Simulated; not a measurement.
## ZnNi (Pm-3m): heat capacity C_V against temperature, fitted and tested on a withheld row

The database entry behind the starting cell is an old determination (1936), so it need not match the best structure at ambient conditions.

System: ZnNi (Pm-3m), 1 Zn and 1 Ni in the cell. Cell as run: a = 2.841, b = 2.841, c = 2.841 Å, angles 90.0, 90.0, 90.0°, 2 atoms. From the study “ZnNi (Pm-3m): from the cell to its phonons”.

Method: DFT PBEsol, scalar-relativistic, plane waves, PAW; PAW set soft_1. Settings shared by all rows: cutoff 420 eV, 16×16×16 k-mesh, 4×4×4 q-mesh, Methfessel-Paxton occupations, smearing width 0.2 eV, PAW set soft 1. This run has no spin polarisation, although Ni can carry a moment. The program's warnings: eigensolver not converged. The phonon runs are without spin polarisation, although Ni often carries a moment. A phonon run warned that its eigensolver left some bands unconverged in a pass. These are harmonic frequencies at zero temperature: anharmonic shifts, linewidths and thermal expansion are left out.

Harmonic thermodynamic functions per atom, from the density of states. Interpolated from a 4×4×4 q mesh.

Computed values, one withheld:

```tsv
temperature (K)	heat capacity C_V (J/mol-atom/K)
0	0.00
50	5.49
100	14.59
200	21.44
300	23.28
400	23.98
500	?
600	24.51
700	24.62
800	24.70
900	24.75
1000	24.78
```

**Question.** Choose a law, fit it, and give the withheld heat capacity C_V (temperature = 500 K).

**Law.** At high temperature the harmonic heat capacity approaches 3R as C_V = 3R (1 − Θ²/20T² + b/T⁴), a parabola in 1/T², with Θ the second-moment Debye temperature. Only rows above 0.85 × 3R are used. In symbols, C_V = c0 + c1 w + c2 w², w = 10⁴/T², with heat capacity C_V in J/mol-atom/K.

**Fit.** Least squares on 8 rows gives c0 = 24.9404, c1 = -15.7367 and c2 = 6.9433.

```tsv
temperature (K)	w	computed	fit	computed − fit
200	0.25	21.44	21.440	0.000
300	0.11111	23.28	23.278	0.002
400	0.0625	23.98	23.984	-0.004
600	0.027778	24.51	24.509	0.001
700	0.020408	24.62	24.622	-0.002
800	0.015625	24.70	24.696	0.004
900	0.012346	24.75	24.747	0.003
1000	0.01	24.78	24.784	-0.004
```

The intercept, 24.94, stands against 3R = 24.94 J/(mol K). From the linear term, Θ = √(−20 × 10⁴ c1 / c0) = 355 K.

**Prediction.** At temperature = 500 K, w = 0.04, so the law predicts 24.322 J/mol-atom/K. The computed value is 24.32 J/mol-atom/K, within one unit of its last digit of the prediction. The row lies between fitted rows, so this is an interpolation. The miss is of the size of the rounding of the printed values.

Run time: 6.7 min on 4 threads of Arm Neoverse V2, shared host (DFPT phonons, PBEsol, ZnNi, 2 atoms, k-mesh 16×16×16, cutoff 420 eV, q-mesh 4×4×4).

[Logs are printed without paths, hosts, clocks, repeated set-up lines and the standing remarks that a program may print on its own settings, such as how far it seeks lower states.]

[Hosts, paths, dates, database ids (printed as entryN), source tags and the programs' standing remarks are cut or masked in the printed files.]
